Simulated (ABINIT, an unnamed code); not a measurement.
# Converging GW for TlBr (Pm-3m) in ABINIT

Wanted: a converged G0W0 gap of TlBr (Pm-3m), or an estimate of the limit.

Method: PBE and many-body steps on it, plane waves, in ABINIT 10.8.3.

## 1. The starting structure

It takes space group Pm-3m (No. 221, cubic). Conventional cell: a = 3.980 Å, b = 3.980 Å, c = 3.980 Å, α = 90.00°, β = 90.00°, γ = 90.00°. Nearest to Tl lie 8 Br at 3.45 Å. Nearest to Br lie 8 Tl at 3.45 Å. Farther neighbours and most contacts between anions are not listed.

The cell and positions come from the Crystallography Open Database and are kept as given unless a step says otherwise. Spin-orbit coupling is left out unless a step names it.

## 2. Empty states on the mesh, 4×4×4 mesh, 846 bands

This step: ABINIT 10.8.3; DFT, PBE, plane waves, norm-conserving pseudopotentials.

The sums over transitions need many empty states on a uniform mesh; this step solves for them.

File run.abi:

```
acell 3*1.0 Angstrom
rprim 
  3.980000000000 0.000000000000 0.000000000000
  0.000000000000 3.980000000000 0.000000000000
  0.000000000000 0.000000000000 3.980000000000
ntypat 2
znucl 81 35
natom 2
typat 1 2
xred 
  0.000000000000 0.000000000000 0.000000000000
  0.500000000000 0.500000000000 0.500000000000
pp_dirpath "pseudos"
pseudos "Tl.upf, Br.upf"
ecut 34
ngkpt 4 4 4
nshiftk 1
shiftk 0 0 0
kptopt 1
chksymbreak 0
irdden 1
istwfk *1
nband 846
prtvol 0
optdriver 6
gwr_task "HDIAGO"
paral_kgb 0
occopt 1
indata_prefix "in"
outdata_prefix "out"
tmpdata_prefix "tmp"
```

Started as:

```sh
$ OMP_NUM_THREADS=1 mpirun -n 8 abinit run.abi > log
```

Output:

```text
.Version 10.8.3 of ABINIT. v10.8.2 released Aug 2026.

 Symmetries : space group Pm -3 m (#221); Bravais cP (primitive cubic)
[... echo of the input left out ...]
== DATASET  1 ==================================================================
-   mpi_nproc: 8, omp_nthreads: 1 (-1 if OMP is not activated)

--- !DatasetInfo
iteration_state: {dtset: 1, }
dimensions: {natom: 2, nkpt: 10, mband: 846, nsppol: 1, nspinor: 1, nspden: 1, mpw: 4068, }
cutoff_energies: {ecut:  34.0, pawecutdg:  -1.0, }
[...]
Direct band gap semiconductor
 Fundamental gap:     1.862 (eV)
   VBM:     3.826 (eV) at k: [ 5.0000E-01,  0.0000E+00,  0.0000E+00]
   CBM:     5.688 (eV) at k: [ 5.0000E-01,  0.0000E+00,  0.0000E+00]
 Direct gap:         1.862 (eV) at k: [ 5.0000E-01,  0.0000E+00,  0.0000E+00]

== END DATASET(S) ==============================================================
================================================================================

 -outvars: echo values of variables after computation  --------
           etotal      0.0000000000E+00
            nband         846
             nkpt          10
          spgroup         221
 [... the other variables as echoed above ...]

 Calculation completed.
```

Wall time 44 s (8 MPI ranks of AMD EPYC 9R45, shared host); peak memory 7.8 GiB.

This step gave:

```yaml
gap: 1.862 eV
k_of_the_valence_top: 0.5, 0, 0
k_of_the_conduction_bottom: 0.5, 0, 0
least_direct_gap: 1.862 eV
k_points_computed: 10
lowest_point_of_the_top_converged_band_above_the_valence_top: 306.1972 eV
```

On this mesh the gap is 1.862 eV.

The density comes from a self-consistent run that is not shown.

## 3. Screening, 4×4×4 mesh, 121 bands, screening to 133.3 eV

The RPA dielectric matrix is built and inverted for each q.

This step: RPA screening on PBE, plane waves, norm-conserving pseudopotentials.

run.abi, as its differences from that of step 2:

```diff
@@ -20,10 +20,11 @@
 chksymbreak 0
-irdden 1
 istwfk *1
-nband 846
-prtvol 0
-optdriver 6
-gwr_task "HDIAGO"
-paral_kgb 0
 occopt 1
+irdwfk 1
+optdriver 3
+nband 121
+ecuteps 4.9
+inclvkb 2
+awtr 1
+symchi 1
 indata_prefix "in"
```

Output:

```text
.Version 10.8.3 of ABINIT. v10.8.2 released Aug 2026.

 Symmetries : space group Pm -3 m (#221); Bravais cP (primitive cubic)
[... echo of the input left out ...]
== DATASET  1 ==================================================================
-   mpi_nproc: 8, omp_nthreads: 1 (-1 if OMP is not activated)

--- !DatasetInfo
iteration_state: {dtset: 1, }
dimensions: {natom: 2, nkpt: 10, mband: 121, nsppol: 1, nspinor: 1, nspden: 1, mpw: 4068, }
cutoff_energies: {ecut:  34.0, pawecutdg:  -1.0, }
electrons: {nelect:   3.80000000E+01, charge:   0.00000000E+00, occopt:   1.00000000E+00, tsmear:   1.00000000E-02, }

 SCREENING: Calculation of the susceptibility and dielectric matrices

 Based on a program developped by R.W. Godby, V. Olevano, G. Onida, and L. Reining.
 Incorporated in ABINIT by V. Olevano, G.-M. Rignanese, and M. Torrent.
.Using double precision arithmetic ; gwpc =  8

[... cell and pseudopotentials left out ...]
--------------------------------------------------------------------------------

 ==== K-mesh for the wavefunctions ====
 Number of points in the irreducible wedge :    10
[... list of points left out ...]
 Together with 48 symmetry operations and time-reversal symmetry
 yields    64 points in the full Brillouin Zone.

 ==== Q-mesh for the screening function ====
 Number of points in the irreducible wedge :    10
[... list of points left out ...]
 Together with 48 symmetry operations and time-reversal symmetry
 yields    64 points in the full Brillouin Zone.

 setmesh: FFT mesh size selected  =    27x   27x   27
          total number of points  =        19683

 vcoul_init : cutoff-mode = AUXILIARY_FUNCTION
 q-points for optical limit:   1
     1)      0.000010    0.000020    0.000030

- screening: taking advantage of time-reversal symmetry
- Maximum band index for partially occupied states nbvw = 19
- Remaining bands to be divided among processors   nbcw = 102
- Number of bands treated by each node ~12

 Number of electrons calculated from density =   38.0000; Expected =   38.0000
 average of density, n =  0.089318
 r_s =    1.3878
 omega_plasma =   28.8287 [eV]

 calculating chi0 at frequencies [eV] :
  1    0.000000E+00    0.000000E+00
  2    0.000000E+00    2.882866E+01

--------------------------------------------------------------------------------
  q-point number  1        q = ( 0.000000, 0.000000, 0.000000) [r.l.u.]
--------------------------------------------------------------------------------
[... chi0 elements left out ...]
 For q-point:  0.000010 0.000020 0.000030
  dielectric constant =   6.5196
  dielectric constant without local fields =   7.5415

  Average fulfillment of the sum rule on Im[epsilon] for q-point    1 :     63.84  [%]
[... wings left out ...]
  q-point number  2        q = ( 0.250000, 0.000000, 0.000000) [r.l.u.]
--------------------------------------------------------------------------------
[... chi0 elements left out ...]
  Average fulfillment of the sum rule on Im[epsilon] for q-point    2 :     76.92  [%]

 [... 8 further q-points ...]
```

Run time: 17 s. Hardware: 8 MPI ranks; peak memory 1.7 GiB.

Numbers from this step:

```yaml
eps_infinity_with_local_fields_on_this_mesh_along_the_program_s_q_direction: 6.520
the_same_without_local_fields: 7.542
plasma_frequency: 28.83 eV
plane_waves_in_the_screening_matrix: 251
```

Local fields lower ε∞ by 14 %. On a Γ-centred mesh this coarse the value itself is usually too large, while a short band sum pulls it down.

## 4. 121 bands, 133.3 eV

The self-energy is evaluated for the states that the input lists, and the levels follow from it, in one-shot runs by the linearised quasiparticle equation.

This step: G0W0 on PBE, plane waves, norm-conserving pseudopotentials.

run.abi, as its differences from that of step 3:

```diff
@@ -23,8 +23,17 @@
 irdwfk 1
-optdriver 3
+optdriver 4
 nband 121
+gwcalctyp 0
+ecutsigx 34
+symsigma 1
+nkptgw 2
+kptgw 
+  0.5000000000 0.0000000000 0.0000000000
+  0.0000000000 0.0000000000 0.0000000000
+bdgw 
+  17 22
+  17 21
 ecuteps 4.9
-inclvkb 2
-awtr 1
-symchi 1
+irdscr 1
+ppmodel 1
 indata_prefix "in"
```

Output:

```text
.Version 10.8.3 of ABINIT. v10.8.2 released Aug 2026.

 Symmetries : space group Pm -3 m (#221); Bravais cP (primitive cubic)
[... echo of the input left out ...]
== DATASET  1 ==================================================================
-   mpi_nproc: 8, omp_nthreads: 1 (-1 if OMP is not activated)

--- !DatasetInfo
iteration_state: {dtset: 1, }
dimensions: {natom: 2, nkpt: 10, mband: 121, nsppol: 1, nspinor: 1, nspden: 1, mpw: 4068, }
cutoff_energies: {ecut:  34.0, pawecutdg:  -1.0, }
electrons: {nelect:   3.80000000E+01, charge:   0.00000000E+00, occopt:   1.00000000E+00, tsmear:   1.00000000E-02, }

 SIGMA: Calculation of the GW corrections

 Based on a program developped by R.W. Godby, V. Olevano, G. Onida, and L. Reining.
 Incorporated in ABINIT by V. Olevano, G.-M. Rignanese, and M. Torrent.
.Using double precision arithmetic ; gwpc =  8

[... cell and pseudopotentials left out ...]
--------------------------------------------------------------------------------

 ==== K-mesh for the wavefunctions ====
 Number of points in the irreducible wedge :    10
[... list of points left out ...]
 Together with 48 symmetry operations and time-reversal symmetry
 yields    64 points in the full Brillouin Zone.

 ==== Q-mesh for screening function ====
 Number of points in the irreducible wedge :    10
[... list of points left out ...]
 Together with 48 symmetry operations and time-reversal symmetry
 yields    64 points in the full Brillouin Zone.

 vcoul_init : cutoff-mode = AUXILIARY_FUNCTION
 q-points for optical limit:   1
     1)      0.000010    0.000020    0.000030
 setmesh: FFT mesh size selected  =    40x   40x   40
          total number of points  =        64000

 Number of electrons calculated from density =   38.0000; Expected =   38.0000
 average of density, n =  0.089318
 r_s =    1.3878
 omega_plasma =   28.8287 [eV]

 === KS Band Gaps ===
  >>>> For spin  1
   Minimum direct gap =   1.8625 [eV], located at k-point      :   0.5000  0.0000  0.0000
   Fundamental gap    =   1.8625 [eV], Top of valence bands at :   0.5000  0.0000  0.0000
                                       Bottom of conduction at :   0.5000  0.0000  0.0000
 SIGMA fundamental parameters:
 PLASMON POLE MODEL  1
 number of plane-waves for SigmaX                 3959
 number of plane-waves for SigmaC and W            251
 number of plane-waves for wavefunctions          3959
 number of bands                                   121
 number of independent spin polarizations            1
 number of spinorial components                      1
 number of k-points in IBZ                          10
 number of q-points in IBZ                          10
 number of symmetry operations                      48
 number of k-points in BZ                           64
 number of q-points in BZ                           64
 number of frequencies for dSigma/dE                 9
 frequency step for dSigma/dE [eV]                0.25
 number of omega for Sigma on real axis              0
 max omega for Sigma on real axis  [eV]           0.00
 zcut for avoiding poles [eV]                     0.10

 EPSILON^-1 parameters (SCR file):
 dimension of the eps^-1 matrix on file            251
 dimension of the eps^-1 matrix used               251
 number of plane-waves for wavefunctions          3959
 number of bands                                   121
 number of q-points in IBZ                          10
 number of frequencies                               2
 number of real frequencies                          1
 number of imag frequencies                          1

 matrix elements of self-energy operator (all in [eV])

 Perturbative Calculation

--- !SelfEnergy_ee
iteration_state: {dtset: 1, }
kpoint     : [   0.500,    0.000,    0.000, ]
spin       : 1
KS_gap     :    1.862
QP_gap     :    3.408
Delta_QP_KS:    1.546
data: !SigmaeeData |
     Band     E0 <VxcDFT>   SigX SigC(E0)      Z dSigC/dE  Sig(E)    E-E0       E
       17   3.024 -14.779 -19.802   2.848   0.795  -0.258 -16.508  -1.730   1.294
       18   3.024 -14.779 -19.802   2.848   0.795  -0.258 -16.508  -1.730   1.294
       19   3.826 -14.940 -18.381   1.713   0.807  -0.239 -16.335  -1.395   2.431
       20   5.688  -9.447  -6.169  -3.098   0.832  -0.201  -9.297   0.150   5.839
       21   9.598 -10.016  -5.523  -3.778   0.825  -0.213  -9.426   0.590  10.187
       22   9.598 -10.016  -5.523  -3.778   0.825  -0.213  -9.426   0.590  10.187

--- !SelfEnergy_ee
iteration_state: {dtset: 1, }
kpoint     : [   0.000,    0.000,    0.000, ]
spin       : 1
KS_gap     :    8.321
QP_gap     :   10.296
Delta_QP_KS:    1.975
data: !SigmaeeData |
     Band     E0 <VxcDFT>   SigX SigC(E0)      Z dSigC/dE  Sig(E)    E-E0       E
       17   2.525 -13.885 -18.874   2.853   0.794  -0.260 -15.580  -1.695   0.830
       18   2.525 -13.885 -18.874   2.853   0.794  -0.260 -15.580  -1.695   0.830
       19   2.525 -13.885 -18.874   2.853   0.794  -0.260 -15.580  -1.695   0.830
       20  10.846  -8.544  -4.214  -3.992   0.828  -0.208  -8.264   0.280  11.126
       21  10.846  -8.544  -4.214  -3.992   0.828  -0.208  -8.264   0.280  11.126

== END DATASET(S) ==============================================================
================================================================================

 -outvars: echo values of variables after computation  --------
           etotal      0.0000000000E+00
            nband         121
             nkpt          10
          spgroup         221
 [... the other variables as echoed above ...]

 Calculation completed.
```

Elapsed: 7.6 s, on 8 MPI ranks; peak memory 1.6 GiB.

Numbers from this step:

| Property | Result |
| --- | --- |
| G0W0 gap on the points computed | 3.408 eV |
| starting gap on the mesh | 1.862 eV |
| k of the valence top | 0.5, 0, 0 |
| k of the conduction bottom | 0.5, 0, 0 |
| Z at the valence top | 0.807 |
| Z at the conduction bottom | 0.832 |
| least direct G0W0 gap on the computed points | 3.408 eV |

The gap on the mesh goes from 1.86 eV to 3.41 eV, a correction of +1.55 eV.

## 5. Screening, 4×4×4 mesh, 353 bands, screening to 247.6 eV

This step: RPA screening on PBE, plane waves, norm-conserving pseudopotentials.

run.abi, as its differences from that of step 4:

```diff
@@ -23,17 +23,8 @@
 irdwfk 1
-optdriver 4
-nband 121
-gwcalctyp 0
-ecutsigx 34
-symsigma 1
-nkptgw 2
-kptgw 
-  0.5000000000 0.0000000000 0.0000000000
-  0.0000000000 0.0000000000 0.0000000000
-bdgw 
-  17 22
-  17 21
-ecuteps 4.9
-irdscr 1
-ppmodel 1
+optdriver 3
+nband 353
+ecuteps 9.1
+inclvkb 2
+awtr 1
+symchi 1
 indata_prefix "in"
```

Output:

```text
.Version 10.8.3 of ABINIT. v10.8.2 released Aug 2026.

 Symmetries : space group Pm -3 m (#221); Bravais cP (primitive cubic)
[... echo of the input left out ...]
== DATASET  1 ==================================================================
-   mpi_nproc: 8, omp_nthreads: 1 (-1 if OMP is not activated)

--- !DatasetInfo
iteration_state: {dtset: 1, }
dimensions: {natom: 2, nkpt: 10, mband: 353, nsppol: 1, nspinor: 1, nspden: 1, mpw: 4068, }
cutoff_energies: {ecut:  34.0, pawecutdg:  -1.0, }
electrons: {nelect:   3.80000000E+01, charge:   0.00000000E+00, occopt:   1.00000000E+00, tsmear:   1.00000000E-02, }

 SCREENING: Calculation of the susceptibility and dielectric matrices

 Based on a program developped by R.W. Godby, V. Olevano, G. Onida, and L. Reining.
 Incorporated in ABINIT by V. Olevano, G.-M. Rignanese, and M. Torrent.
.Using double precision arithmetic ; gwpc =  8

[... cell and pseudopotentials left out ...]
--------------------------------------------------------------------------------

 ==== K-mesh for the wavefunctions ====
 Number of points in the irreducible wedge :    10
[... list of points left out ...]
 Together with 48 symmetry operations and time-reversal symmetry
 yields    64 points in the full Brillouin Zone.

 ==== Q-mesh for the screening function ====
 Number of points in the irreducible wedge :    10
[... list of points left out ...]
 Together with 48 symmetry operations and time-reversal symmetry
 yields    64 points in the full Brillouin Zone.

 setmesh: FFT mesh size selected  =    30x   30x   30
          total number of points  =        27000

 vcoul_init : cutoff-mode = AUXILIARY_FUNCTION
 q-points for optical limit:   1
     1)      0.000010    0.000020    0.000030

- screening: taking advantage of time-reversal symmetry
- Maximum band index for partially occupied states nbvw = 19
- Remaining bands to be divided among processors   nbcw = 334
- Number of bands treated by each node ~41

 Number of electrons calculated from density =   38.0000; Expected =   38.0000
 average of density, n =  0.089318
 r_s =    1.3878
 omega_plasma =   28.8287 [eV]

 calculating chi0 at frequencies [eV] :
  1    0.000000E+00    0.000000E+00
  2    0.000000E+00    2.882866E+01

--------------------------------------------------------------------------------
  q-point number  1        q = ( 0.000000, 0.000000, 0.000000) [r.l.u.]
--------------------------------------------------------------------------------
[... chi0 elements left out ...]
 For q-point:  0.000010 0.000020 0.000030
  dielectric constant =   6.5269
  dielectric constant without local fields =   7.5530

  Average fulfillment of the sum rule on Im[epsilon] for q-point    1 :    100.33  [%]
[... wings left out ...]
  q-point number  2        q = ( 0.250000, 0.000000, 0.000000) [r.l.u.]
--------------------------------------------------------------------------------
[... chi0 elements left out ...]
  Average fulfillment of the sum rule on Im[epsilon] for q-point    2 :    112.21  [%]

 [... 8 further q-points ...]
```

It took 1.7 min on 8 MPI ranks; peak memory 3.4 GiB.

This step gave:

- ε∞ with local fields, on this mesh, along the program's q direction: 6.527
- the same without local fields: 7.553
- plasma frequency: 28.83 eV
- plane waves in the screening matrix: 587

(Continued in part 2 of 2.)

[Paths, hosts, dates, memory and timing lines, banners, echoed tables and standing remarks are left out of the program output.]

[Logs are printed without paths, hosts, clocks, repeated set-up lines and the standing remarks that a program may print on its own settings, such as how far it seeks lower states.]

[Runs of the session that timed out or met a known fault of the program may be left out.]

[Hosts, paths, dates, database ids (printed as entryN), source tags and the programs' standing remarks are cut or masked in the printed files.]

[G0W0 gaps are taken among the corrected bands and points alone; a level outside them can change the order at an edge.]

[Where the unnamed code stands beside ABINIT at settings called matched, ABINIT's density can come from a denser mesh and the files from another edition; pairs whose starting gaps differed by over 0.03 eV were left out, so agreement reads better than it is.]
